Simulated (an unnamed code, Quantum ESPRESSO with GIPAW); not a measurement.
# 39K: structure against shift in 13 solids

All values are calculated: GIPAW with PBE, plane-wave PAW files from pslibrary 1.0.0 recipes, without spin-orbit coupling and without the macroscopic shape term, which differs by a few ppm between crystals (Quantum ESPRESSO with GIPAW, a patched development version); field gradients by the unnamed code, PAW set soft_2.

Some cells are computed entries of the Materials Project and may be hypothetical forms.

One K site from each crystal (a cation's neighbours lie within 1.2 to 1.3 times its shortest bond, with room for larger anions, an anion's are the cations that count it, and covalent partners count by their radii):

```csv
crystal,space group,surroundings,neighbours,mean bond (Å),σ_iso (ppm),span (ppm),|C_Q| (MHz)
KCaF3,Pm-3m,KF12,12,3.169,1250.3,0.0,0.00
KAsF6,R-3,KF12,12,2.914,1247.3,6.4,0.74
K2CO3,P6_3/mmc,KO12,12,3.270,1208.6,31.6,6.32
KZnF3,Pm-3m,KF12,12,2.864,1197.1,0.0,0.00
KF,Pm-3m,KF8,8,2.822,1187.4,0.0,0.00
KMgH3,Pm-3m,KH12,12,2.846,1184.6,0.0,0.00
KF,Fm-3m,KF6,6,2.672,1175.1,0.0,0.00
K2SO3,P-3m1,KO6,6,2.648,1173.8,12.3,0.45
KCl,Fm-3m,KCl6,6,3.146,1153.4,0.0,0.00
KBr,Fm-3m,KBr6,6,3.300,1147.3,0.0,0.00
K4Br2O,I4/mmm,KO2Br4,6,3.210,1082.7,205.8,12.75
```

Ranges by kind of site: F12: 1197.1 to 1250.3 ppm (3 sites).

Q: What do these two sites give?

```csv
crystal,space group,surroundings,neighbours,mean bond (Å)
K3GaF6,Fm-3m,KF12,12,3.083
KAsF6,R-3m,KF12,12,2.887
```

Calculated:

| crystal | space group | surroundings | neighbours | mean bond (Å) | σ_iso (ppm) | span (ppm) | \|C_Q\| (MHz) |
| --- | --- | --- | --- | --- | --- | --- | --- |
| K3GaF6 | Fm-3m | KF12 | 12 | 3.083 | 1247.6 | 0.0 | 0.00 |
| KAsF6 | R-3m | KF12 | 12 | 2.887 | 1243.6 | 6.4 | 0.91 |

K3GaF6 (Fm-3m) lies inside the range of the 3 listed sites of the same kind. KAsF6 (R-3m) lies inside the range of the 3 listed sites of the same kind.

Wall times in the study that this comes from, which may hold more runs than are used here, on shared hosts:

| program | run | level | formula | atoms | k-mesh | cutoff | hardware | runs | wall time |
| --- | --- | --- | --- | --- | --- | --- | --- | --- | --- |
| unnamed code | SCF and fields at the nuclei | PBE | K2SO3; K3GaF6; KAsF6 | 8 to 12 | 4×4×3 to 4×4×4 | 420 eV | 4 threads of Arm Neoverse V1 | 3 | 1.6 to 2.9 s each |
| unnamed code | SCF and fields at the nuclei | PBE | K4Br2O | 7 | 5×5×5 | 420 eV | 4 threads of Arm Neoverse V2 | 1 | 2.6 s |
| unnamed code | SCF and fields at the nuclei | PBE | KZnF3; KMgH3; KCaF3 | 5 | 4×4×4 to 6×6×6 | 420 eV | 2 threads of Arm Neoverse V1 | 3 | 0.99 to 1.8 s each |
| unnamed code | SCF and fields at the nuclei | PBE | KF; KCl | 2 | 5×5×5 to 6×6×6 | 420 eV | 1 thread of Intel Xeon at 2.80GHz (Skylake/Cascade Lake) | 3 | 6.4 to 9.5 s each |
| unnamed code | SCF and fields at the nuclei | PBE | KAsF6 | 8 | 4×4×4 | 420 eV | 4 threads of Intel Xeon Platinum 8175M at 2.50GHz (Skylake/Cascade Lake) | 1 | 5.3 s |
| unnamed code | SCF and fields at the nuclei | PBE | K2CO3 | 12 | 4×4×3 | 420 eV | 4 threads of Arm Neoverse N1 | 1 | 2 s |
| unnamed code | SCF and fields at the nuclei | PBE | KBr | 2 | 6×6×6 | 420 eV | 2 threads of Arm Neoverse N1 | 1 | 2.4 s |

Each time is that of one step. Some steps read the files of earlier runs, which need not all be listed here.

[Logs are printed without paths, hosts, clocks, repeated set-up lines and the standing remarks that a program may print on its own settings, such as how far it seeks lower states.]

[Hosts, paths, dates, database ids (printed as entryN), source tags and the programs' standing remarks are cut or masked in the printed files.]

[This study's Quantum ESPRESSO runs used a patched development version (8.0dev).]
